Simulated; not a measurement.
## Deformation potentials of SiO2 (I2_12_12_1) by GW

Does the cheap functional get the change of gap under strain right for SiO2 (I2_12_12_1)?

Main program and level: unnamed code; a semilocal functional, HSE06 and G0W0, plane waves, PAW.

### Step 1. The structure

The structure is orthorhombic, space group I2_12_12_1 (No. 24). Conventional cell: a = 4.115 Å, b = 4.420 Å, c = 15.572 Å, α = 90.00°, β = 90.00°, γ = 90.00°. Nearest to Si lie 4 O at 1.62 to 1.63 Å. Si has 4 O at 1.62 to 1.64 Å nearest. O has 2 Si at 1.62 to 1.63 Å nearest. Nearest to O lie 2 Si at 1.62 Å. Nearest to O lie 2 Si at 1.64 Å. Farther neighbours and most contacts between anions are not listed.

The start is a cell from the Crystallography Open Database.

### Step 2. Unstrained: relaxing the ions

Gaps follow bond lengths, so the structure is brought to rest first.

This step: DFT, LDA, plane waves, PAW; PAW set soft_1.

Contents of input.yaml:

```yaml
crystal:
  lattice:
    - [-2.0577, 2.21005, 7.7862]
    - [2.0577, -2.21005, 7.7862]
    - [2.0577, 2.21005, -7.7862]
  atoms:
    - { symbol: Si, position: [0.5607868973, 0.8107868973, 0.75] }
    - { symbol: Si, position: [0.9392131027, 0.6892131027, 0.25] }
    - { symbol: Si, position: [0.8127622467, 0.0627622467, 0.75] }
    - { symbol: Si, position: [0.6872377533, 0.4372377533, 0.25] }
    - { symbol: O, position: [0.7002343136, 0.367965519, 0.8113341253] }
    - { symbol: O, position: [0.0566313938, 0.8889001883, 0.6886658747] }
    - { symbol: O, position: [0.7997656864, 0.6110998117, 0.6677312054] }
    - { symbol: O, position: [0.4433686062, 0.132034481, 0.8322687946] }
    - { symbol: O, position: [0.25, 0.5792044113, 0.3292044113] }
    - { symbol: O, position: [0.75, 0.9207955887, 0.1707955887] }
    - { symbol: O, position: [0.5629544324, 0.75, 0.3129544324] }
    - { symbol: O, position: [0.9370455676, 0.25, 0.1870455676] }
kpoints:
  mp_grid: { grid: [6, 6, 6] }
hamiltonian:
  xc: lda
  pseudopotentials: { kind: paw, paw: { folder: soft_1 }, xc_functional: pbe }
scf:
  occupations: { method: fermi_dirac, width: 0.02 }
relax:
  f_tol: 0.01
```

The run is started by

```sh
dft run input.yaml --threads 2 --pin off --max-ram 73728MiB --backend cuda --events-out ev --progress --plain --runs-dir out --devices 1 --max-vram 13GiB
```

Numbers of over 12 decimals in the logs are rounded to 6 here.

The program printed:

```text
basis.fft_grid_basis auto: the FFT boxes are laid along the combinations [[1, 0, 1], [0, 1, 1], [0, 0, 1]] of the cell's own vectors, 4.420, 4.115 and 8.351 Å long. The dense box has 30×30×60 points. Along the cell's own vectors, as sized, it would have 60×60×60, 4.00 times as many. Of the 4 symmetry operations that the crystal satisfies within crystal.symmetry.tolerance (time reversal apart; of a slab, those that ke [...]
GPUs: using 1 of 1 available (devices: 1).
Engine: dft, x86_64-unknown-linux-gnu
Pseudopotentials: kind: paw
Pseudopotential: Si, paw, valence charge 4, recommended cutoff 420 eV (normal), soft_1/Si.paw
Pseudopotential: O, paw, valence charge 6, recommended cutoff 420 eV (normal), soft_1/O.paw
Functional definition: SPW92
  exchange = slater_x
  correlation = pw_c
device memory: the entry about to start is reckoned to put 3.3 GiB on a device that reports 57.4 GiB free (of which the cap on the GPU budget leaves the run 13.0 GiB)
GPU FFT provider: cuFFT
GPU libraries: cuBLAS 13.8.2, cuFFT 12.4.0, cuSOLVER 12.3.4
Crystal: 12 atoms, lattice volume = 141.635 Å³
Basis set: ecut = 420 eV, 2739 PW (Γ), FFT grids on a1+a3, a2+a3, a3
Bands: 44, of which v1, the nominal top of the filled ones, is band 32 counted from 1 (31 counted from 0)
Symmetry: 4 space group operations
Space group: I212121 (ITA 24), of the structure as read, at distance tolerance 5.2e-5 Å
k-points: 46 of 216 (time reversal used)
Non-local potential: Si, projectors of the file, l = 0: 2, l = 1: 2, l = 2: 1
Non-local potential: O, projectors of the file, l = 0: 2, l = 1: 2, l = 2: 1
PAW form: soft (Blöchl's): semilocal exchange-correlation on the pseudo side does not see the compensation charge
PAW frozen core: Si, regenerated for the run's functional, and the local potential with it (the file was generated under x = pbe(κ = 0.804, μ = 0.219515), c = pbe(β = 0.066725))
PAW frozen core: O, regenerated for the run's functional, and the local potential with it (the file was generated under x = pbe(κ = 0.804, μ = 0.219515), c = pbe(β = 0.066725))
PAW one-centre angular grid: Si, 110 points (default); XC on 64 Gauss nodes
PAW one-centre angular grid: O, 110 points (default); XC on 64 Gauss nodes
Initial density: superposition of atomic densities (chi_scale 0.1, normalization cell, long waves kept (reshape's long-wave potential 0.04 eV rms))
Initial wavefunctions: pseudopotential atomic-orbital guess
GPU buffer pool allocated for 54000 grid points (all kernels)
GPU transforms: local potential and band sums: pruned to the plane-wave sphere, on 30×27×60
Functional: x = slater, c = lda
SCF iter   1: F=—  HF=-6894.858880 eV  |F-HF|=—  |Δ(HF+E_count)|=         —  Δρ=1.24e-1  dr2=1.94e1  ethr=3.10e-3  ⟨swp⟩=7.3  Hψ=10029  notcnv=0
[...]
GPU FFT provider: cuFFT
GPU libraries: cuBLAS 13.8.2, cuFFT 12.4.0, cuSOLVER 12.3.4
[...]
GPU buffer pool allocated for 54000 grid points (all kernels)
GPU transforms: local potential and band sums: pruned to the plane-wave sphere, on 30×27×60
[...]
SCF 2 converged in 2 iterations: F = -6889.045678 eV  dr2 = 8.28e-8
relax step   2: F+E_penalty+E_count = -6889.04567835 eV  Δ(F+E_penalty+E_count) = -4.763e-7 eV  max|allowed force component| = 7.837e-4 eV/Å  Δτ_max = 0.0000 Å  (2 SCF iters, accepted)
SCF converged after 2 iterations
Free energy (F): -6889.045678 eV
Harris-Foulkes:  -6889.045678 eV  (|F-HF|=5.83e-9)
Internal energy: -6889.045678 eV  (E = F + TS)
E sigma→0 (E₀):  -6889.045678 eV
Fermi energy:    5.473864 eV
--- Per-component energies (eV) ---
  E_band       = -249.476930
  E_kinetic    = 1546.564711
  E_local      = -3756.016494  (includes V_loc(G=0)·N_el)
  E_nonlocal   = 527.853511
  E_hartree    = 1364.687915
  E_xc         = -792.099816
  E_vxc        = -923.044083  (∫ρ·V_xc dr)
  E_paw        = -3162.528285  (= ΣΔE_a)
  E_vpaw       = -374.214457  (= ΣTr[D̂ρ^β])
  E_aug_tail   = 0.006751  (compensation charges beyond the density's cutoff)
  E_ewald      = -2618.626666
  E_core_change = 1.112695  (= ΣΔE_core)
  E_smearing   = -0.000000  (= −TS)
  E_closure    = -0.000000  (closes the sum)
  Σ components = -6889.045678   (vs F -6889.045678, Δ=0.00e0)
--- Forces (eV/Å), atoms counted from 1 ---
  atom   1  Si     0.00000000     0.00000000     0.00072330
  atom   2  Si     0.00000000     0.00000000    -0.00072330
  atom   3  Si     0.00000000     0.00000000     0.00022009
  atom   4  Si     0.00000000     0.00000000    -0.00022009
  atom   5  O     -0.00014097     0.00012909     0.00036398
  atom   6  O      0.00014097    -0.00012909     0.00036398
  atom   7  O     -0.00014097    -0.00012909    -0.00036398
  atom   8  O      0.00014097     0.00012909    -0.00036398
  atom   9  O     -0.00078369     0.00000000     0.00000000
  atom  10  O      0.00078369     0.00000000     0.00000000
  atom  11  O     -0.00000000     0.00036604     0.00000000
  atom  12  O      0.00000000    -0.00036604     0.00000000
  max |Σ_I F_I| component: 5.39e-19 eV/Å
--- Relaxed structure (2 steps of the walk, 2 accepted, 0 SCFs on fresh bases) ---
  F+E_penalty+E_count = -6889.04567835 eV   max|allowed force component| = 7.837e-4 eV/Å
  atoms:
    - { symbol: Si, position: [0.560787, 0.810787, 0.750000] }
    - { symbol: Si, position: [0.939213, 0.6892131027, 0.250000] }
    - { symbol: Si, position: [0.8127622467, 0.062762, 0.75] }
    - { symbol: Si, position: [0.6872377533, 0.4372377533, 0.250000] }
    - { symbol: O, position: [0.7002343136, 0.367966, 0.811334] }
    - { symbol: O, position: [0.056631, 0.888900188325, 0.688666] }
    - { symbol: O, position: [0.7997656864, 0.611099811675, 0.667731205425] }
    - { symbol: O, position: [0.443369, 0.132034, 0.832268794575] }
    - { symbol: O, position: [0.250000, 0.5792044113, 0.329204] }
    - { symbol: O, position: [0.75, 0.9207955887, 0.170796] }
    - { symbol: O, position: [0.5629544324, 0.75, 0.3129544324] }
    - { symbol: O, position: [0.9370455676, 0.25, 0.187046] }
```

Wall time 7.9 s (1 × NVIDIA H100 80GB HBM3 (shared by 6 runs) with 2 threads of AMD EPYC 7R13 (Zen 3), shared host); peak memory 0.96 GiB.

Hardly anything moved in the relaxation; the energy changed by under 0.2 meV an atom.

### Step 3. Unstrained: LDA

input.yaml, as its differences from that of step 2:

```diff
@@ -11,3 +11,3 @@
     - { symbol: O, position: [0.7002343136, 0.367965519, 0.8113341253] }
-    - { symbol: O, position: [0.0566313938, 0.8889001883, 0.6886658747] }
+    - { symbol: O, position: [0.0566313937, 0.8889001883, 0.6886658747] }
     - { symbol: O, position: [0.7997656864, 0.6110998117, 0.6677312054] }
@@ -19,3 +19,15 @@
 kpoints:
-  mp_grid: { grid: [6, 6, 6] }
+  mp_grid: { grid: [8, 8, 8] }
+  band_path:
+    path:
+      - [0.0, 0.0, 0.0]
+      - [0.5, 0.5, -0.5]
+      - [0.26746035, 0.73253965, -0.26746035]
+      - [-0.26746035, 0.26746035, 0.26746035]
+      - [0.27014156, -0.27014156, 0.27014156]
+      - [0.72985844, 0.27014156, -0.27014156]
+      - [0.0, 0.5, 0.0]
+      - [0.25, 0.25, 0.25]
+      - [0.0, 0.0, 0.45]
+    npoints: 1
 hamiltonian:
@@ -25,3 +37,6 @@
   occupations: { method: fermi_dirac, width: 0.02 }
-relax:
-  f_tol: 0.01
+  n_extra_bands: 8
+output:
+  eigenvalues: true
+  forces: true
+  stress: true
```

The program printed:

```text
[...]
GPUs: using 1 of 1 available (devices: 1).
[...]
GPU FFT provider: cuFFT
GPU libraries: cuBLAS 13.8.2, cuFFT 12.4.0, cuSOLVER 12.3.4
Crystal: 12 atoms, lattice volume = 141.635 Å³
Basis set: ecut = 420 eV, 2739 PW (Γ), FFT grids on a1+a3, a2+a3, a3
Bands: 40, of which v1, the nominal top of the filled ones, is band 32 counted from 1 (31 counted from 0)
Symmetry: 4 space group operations
[...]
k-points: 95 of 512 (time reversal used)
[...]
GPU buffer pool allocated for 54000 grid points (all kernels)
[...]
SCF iter   1: F=—  HF=-6894.857423 eV  |F-HF|=—  |Δ(HF+E_count)|=         —  Δρ=1.24e-1  dr2=1.94e1  ethr=3.10e-3  ⟨swp⟩=7.3  Hψ=18592  notcnv=0
[...]
SCF iter   9: F=-6889.045595 eV  HF=-6889.045595 eV  |F-HF|=5.32e-8  |Δ(HF+E_count)|=   7.56e-8  Δρ=9.14e-6  dr2=9.53e-8  ethr=1.56e-10  ⟨swp⟩=13.3  Hψ=21999  notcnv=0
SCF 1 converged in 9 iterations: F = -6889.045595 eV  dr2 = 9.53e-8
[...]
NSCF: frozen V_eff on 9 k-points
SCF converged after 9 iterations
Free energy (F): -6889.045595 eV
[...]
Internal energy: -6889.045595 eV  (E = F + TS)
E sigma→0 (E₀):  -6889.045595 eV
Fermi energy:    5.483787 eV
[...]
--- Forces (eV/Å), atoms counted from 1 ---
  atom   1  Si     0.00000000     0.00000000     0.00067318
  atom   2  Si     0.00000000     0.00000000    -0.00067318
  atom   3  Si     0.00000000     0.00000000     0.00018945
  atom   4  Si     0.00000000     0.00000000    -0.00018945
  atom   5  O     -0.00013664     0.00005380     0.00035798
  atom   6  O      0.00013664    -0.00005380     0.00035798
  atom   7  O     -0.00013664    -0.00005380    -0.00035798
  atom   8  O      0.00013664     0.00005380    -0.00035798
  atom   9  O     -0.00078182     0.00000000     0.00000000
  atom  10  O      0.00078182     0.00000000     0.00000000
  atom  11  O     -0.00000000     0.00034310    -0.00000000
  atom  12  O      0.00000000    -0.00034310     0.00000000
  max |Σ_I F_I| component: 1.08e-18 eV/Å
--- Stress (GPa, compression-positive) ---
        0.169122       0.000000       0.000000
        0.000000       0.053137       0.000000
        0.000000       0.000000      -1.415408
  P = ⅓ Tr σ = -0.3977 GPa (-3.977 kbar)
--- Band table (eV; the first three rows and the last of 95) ---
  k-point 0: bands = [... 28 lower, 2.3663, 2.5430, 2.5801, 2.6885, 8.1358, 10.2741, 10.3624, 11.1313, ... 4 higher]
  k-point 1: bands = [... 28 lower, 2.3123, 2.5087, 2.5692, 2.6652, 8.6113, 10.4685, 10.6239, 11.2085, ... 4 higher]
  k-point 2: bands = [... 28 lower, 2.2585, 2.4313, 2.6223, 2.6641, 9.7244, 10.7300, 11.2998, 11.5635, ... 4 higher]
  k-point 94: bands = [... 28 lower, 2.3860, 2.5371, 2.5579, 2.7085, 8.9631, 9.6902, 10.1046, 10.5727, ... 4 higher]
```

Wall time 26 s (1 × NVIDIA H100 80GB HBM3 (shared by 6 runs) with 2 threads); peak memory 0.98 GiB.

The column dr2 measures how far the density is from self-consistency, as an energy; F and HF (Harris–Foulkes) agree once it is small.

This step gave:

| Item | Value |
| --- | --- |
| pressure | -0.3977 GPa |
| gap | 5.387 eV |
| valence top at | k = (0.000, 0.000, 0.450) |
| conduction bottom at | Γ |
| least direct gap | 5.447 eV |

The gap is indirect, with the least direct gap 0.06 eV higher.

### Step 4. Unstrained: G0W0

G0W0 replaces the xc potential by the self-energy, built once from these orbitals. Only a window of levels is corrected, while the sums run over the empty bands that the input names. This step takes PAW set soft_1 files.

This step: G0W0 on LDA, plane waves, PAW; PAW set soft_1.

input.yaml, the sections that differ from step 3:

```yaml
kpoints:
  mp_grid: { grid: [4, 4, 4] }
scf:
  occupations: { method: fixed }
gw:
  n_empty_bands: 532
  ecut_chi: 140
  qp_bands: [v4, c4]
  qp_kpoints: band_edges
  screening: { model: contour_deformation }
# crystal, hamiltonian: as in step 3
# output: removed
```

The program printed:

```text
GPUs: using 1 of 1 available (devices: 1).
[...]
GPU FFT provider: cuFFT
GPU libraries: cuBLAS 13.8.2, cuFFT 12.4.0, cuSOLVER 12.3.4
Crystal: 12 atoms, lattice volume = 141.635 Å³
Basis set: ecut = 420 eV, 2739 PW (Γ)
Bands: 44, of which v1, the nominal top of the filled ones, is band 32 counted from 1 (31 counted from 0)
Symmetry: 4 space group operations
[...]
k-points: 18 of 64 (time reversal used)
[...]
GPU buffer pool allocated for 216000 grid points (all kernels)
[...]
SCF iter   1: F=—  HF=-6894.859217 eV  |F-HF|=—  |Δ(HF+E_count)|=         —  Δρ=1.24e-1  dr2=1.94e1  ethr=3.10e-3  ⟨swp⟩=5.0  Hψ=3238  notcnv=0  defer=154
[...]
SCF iter   9: F=-6889.045908 eV  HF=-6889.045908 eV  |F-HF|=1.00e-8  |Δ(HF+E_count)|=   1.53e-7  Δρ=7.36e-6  dr2=6.85e-8  ethr=1.56e-10  ⟨swp⟩=15.2  Hψ=4972  notcnv=0
SCF 1 converged in 9 iterations: F = -6889.045908 eV  dr2 = 6.85e-8
[...]
G₀W₀ screening: q 1/18
[... further progress lines ...]
[...]
SCF converged after 9 iterations
Free energy (F): -6889.045908 eV
[...]
Internal energy: -6889.045908 eV  (E = F + TS)
E sigma→0 (E₀):  -6889.045908 eV
Fermi energy:    2.735069 eV
[...]
--- Band table (eV; the first three rows and the last of 18) ---
  k-point 0: bands = [... 28 lower, 2.3663, 2.5430, 2.5802, 2.6885, 8.1358, 10.2741, 10.3624, 11.1313, ... 8 higher]
  k-point 1: bands = [... 28 lower, 2.2586, 2.4313, 2.6223, 2.6640, 9.7245, 10.7300, 11.2998, 11.5635, ... 8 higher]
  k-point 2: bands = [... 28 lower, 2.4255, 2.5357, 2.6970, 2.7351, 11.0257, 11.0701, 11.9928, 12.1134, ... 8 higher]
  k-point 17: bands = [... 28 lower, 2.3860, 2.5370, 2.5579, 2.7085, 8.9631, 9.6902, 10.1046, 10.5727, ... 8 higher]
--- G₀W₀: contour deformation, 6 samples at zero and on the imaginary axis and 2 off it, 64 q-points, 532 empty bands' worth ---
  eigenvalues of the whole cell's RPA ε∞ on this k-mesh (on a slab, of 1 + 4πα/V) = 2.3259, 2.5903, 2.6507; static W/v taken at q = 0 is 0.404963
  bands read: the sum over 564 bands ends inside a degenerate multiplet in 1 slot, whose members it reads at an even weight; the widest, k=0: bands 564 to 565 (counted from 1) at 1/2 each
  gw.qp_kpoints: band_edges: 18 of 18 stored k-points solved, in 1 pass; an edge of the gap read off the rows below is read off those points alone
    ik  band        ε_KS         Σx   Σc(E_QP)       V_xc       Z   E_QP_lin       E_QP  E_QP is
     0    29      2.3663   -26.2453     4.3109   -20.3506  0.7976     0.7595     0.7826  root
     0    30      2.5430   -26.4064     4.2753   -20.5536  0.7997     0.9436     0.9656  root
     0    31      2.5802   -26.5544     4.3349   -20.6773  0.7970     1.0163     1.0380  root
     0    32      2.6885   -26.5671     4.2681   -20.7644  0.7986     1.1331     1.1539  root
     0    33      8.1358    -8.9534    -3.6761   -14.1852  0.8555     9.7044     9.6915  root
     0    34     10.2741    -6.1686    -3.9176   -11.7260  0.8577    11.9301    11.9139  root
     0    35     10.3624    -8.2860    -4.0174   -14.1782  0.8429    12.2611    12.2372  root
     0    36     11.1313    -8.3367    -3.9642   -14.0630  0.8465    12.9140    12.8934  root
[...]
17    33      8.9631    -9.3644    -3.6958   -14.7124  0.8491    10.6312    10.6153  root
    17    34      9.6902    -9.4868    -3.7600   -14.9203  0.8494    11.3801    11.3637  root
    17    35     10.1046    -8.3649    -3.9098   -14.1147  0.8450    11.9664    11.9446  root
    17    36     10.5727    -7.1879    -3.9109   -12.8433  0.8523    12.3359    12.3172  root
```

Run time: 2.7 min. Hardware: 1 × NVIDIA H100 80GB HBM3 (shared by 6 runs) with 2 threads; peak memory 2.5 GiB.

Numbers from this step:

```yaml
bands_summed: 564
rpa_eps_infinity_on_this_mesh_eigenvalues: 2.326, 2.590, 2.651
plane_waves_in_the_screening_matrix: 517
q_points_in_the_mesh: 64
g0w0_gap_on_the_mesh: 8.476 eV
k_of_the_valence_top: 0, 0, -0.5
k_of_the_conduction_bottom: 0, 0, 0
starting_gap_on_the_mesh: 5.401 eV
z_at_the_valence_top: 0.7978
z_at_the_conduction_bottom: 0.8555
least_direct_g0w0_gap_on_the_computed_points: 8.538 eV
```

The gap on the mesh goes from 5.40 eV to 8.48 eV, a correction of +3.07 eV. Between the two edge states, bare exchange in place of the xc potential would open the gap by 11.05 eV, and correlation takes back 7.98 eV.

### Step 5. Unstrained: HSE06

The screened hybrid is the usual rung above semilocal functionals: a quarter of exact exchange, cut off beyond a few ångström.

This step: DFT, HSE06, plane waves, PAW; PAW set soft_1.

input.yaml, as its differences from that of step 4:

```diff
@@ -20,12 +20,21 @@
   mp_grid: { grid: [4, 4, 4] }
+  band_path:
+    path:
+      - [0.0, 0.0, 0.0]
+      - [0.5, 0.5, -0.5]
+      - [0.26746035, 0.73253965, -0.26746035]
+      - [-0.26746035, 0.26746035, 0.26746035]
+      - [0.27014156, -0.27014156, 0.27014156]
+      - [0.72985844, 0.27014156, -0.27014156]
+      - [0.0, 0.5, 0.0]
+      - [0.25, 0.25, 0.25]
+      - [0.0, 0.0, 0.45]
+    npoints: 1
 hamiltonian:
-  xc: lda
-  pseudopotentials: { kind: paw, paw: { folder: soft_1 }, xc_functional: pbe }
+  xc: hse06
+  pseudopotentials: { kind: paw, paw: { folder: soft_1 } }
 scf:
   occupations: { method: fixed }
-gw:
-  n_empty_bands: 532
-  ecut_chi: 140
-  qp_bands: [v4, c4]
-  qp_kpoints: band_edges
-  screening: { model: contour_deformation }
+  n_extra_bands: 8
+output:
+  eigenvalues: true
```

The program printed:

```text
[...]
GPUs: using 1 of 1 available (devices: 1).
[...]
davidson cushion auto → on  (no smearing: the cushion is to keep the highest requested band from converging to the state above it; pin scf.eigensolver.cushion to override)
[...]
GPU FFT provider: cuFFT
GPU libraries: cuBLAS 13.8.2, cuFFT 12.4.0, cuSOLVER 12.3.4
Crystal: 12 atoms, lattice volume = 141.635 Å³
Basis set: ecut = 420 eV, 2739 PW (Γ), FFT grids on a1+a3, a2+a3, a3
Bands: 40, of which v1, the nominal top of the filled ones, is band 32 counted from 1 (31 counted from 0)
Symmetry: 4 space group operations
[...]
k-points: 18 of 64 (time reversal used)
[...]
GPU buffer pool allocated for 54000 grid points (all kernels)
[...]
SCF iter   1: F=—  HF=-7100.330764 eV  |F-HF|=—  |Δ(HF+E_count)|=         —  Δρ=1.34e-1  dr2=2.26e1  ethr=1.00e-1  ⟨swp⟩=4.3  Hψ=2612  notcnv=0
[...]
hybrid outer 2: dexx = +1.044e-6 eV, tail = 2.45e-8 eV, Δε = 3.45e-3 eV (about 8.66e-5 eV left of the loop's levels)
[...]
hybrid SCF converged: 2 outer / 9 inner (+5 warm-up), last move |dexx| = 1.04e-6 eV, tail = 2.45e-8 eV
Stability not checked: this state was not tested for a lower state beside it, because the functional holds exact exchange (a hybrid, or Hartree-Fock), whose exchange loop this test does not read (fock_operator; see scf.lower_state_search)
Free energy (F): -7095.546129 eV
Frozen-core exchange: fock
[...]
Internal energy: -7095.546129 eV  (E = F + TS)
E sigma→0 (E₀):  -7095.546129 eV
Fermi energy:    1.710560 eV
[...]
--- Band table (eV; the first three rows and the last of 18) ---
  k-point 0: bands = [... 28 lower, 1.3254, 1.5200, 1.5435, 1.6701, 9.1900, 11.4225, 11.5340, 12.3424, ... 4 higher]
  k-point 1: bands = [... 28 lower, 1.2207, 1.4077, 1.5954, 1.6335, 10.8574, 11.9468, 12.5216, 12.8149, ... 4 higher]
  k-point 2: bands = [... 28 lower, 1.4003, 1.5126, 1.6782, 1.7095, 12.2727, 12.3161, 13.3160, 13.4290, ... 4 higher]
  k-point 17: bands = [... 28 lower, 1.3479, 1.4958, 1.5418, 1.6932, 10.0437, 10.8111, 11.2506, 11.7316, ... 4 higher]
```

Elapsed: 51 s, on 1 × NVIDIA H100 80GB HBM3 (shared by 6 runs) with 2 threads; peak memory 1.9 GiB; 71 s of CPU time.

Numbers from this step:

```
gap                     : 7.464 eV
valence top at          : k = (0.000, 0.000, 0.450)
conduction bottom at    : Γ
least direct gap        : 7.520 eV
exact-exchange fraction : 0.25
```

The gap stands +2.08 eV against LDA.

[end of part 1 of 5]

[Paths, hosts, dates, memory and timing lines, banners, echoed tables and standing remarks are left out of the program output.]

[Logs are printed without paths, hosts, clocks, repeated set-up lines and the standing remarks that a program may print on its own settings, such as how far it seeks lower states.]

[Runs of the session that timed out or met a known fault of the program may be left out.]

[Cells called generated may have been cut or substituted from an entry of the Crystallography Open Database or the Materials Project.]

[Hosts, paths, dates, database ids (printed as entryN), source tags and the programs' standing remarks are cut or masked in the printed files.]
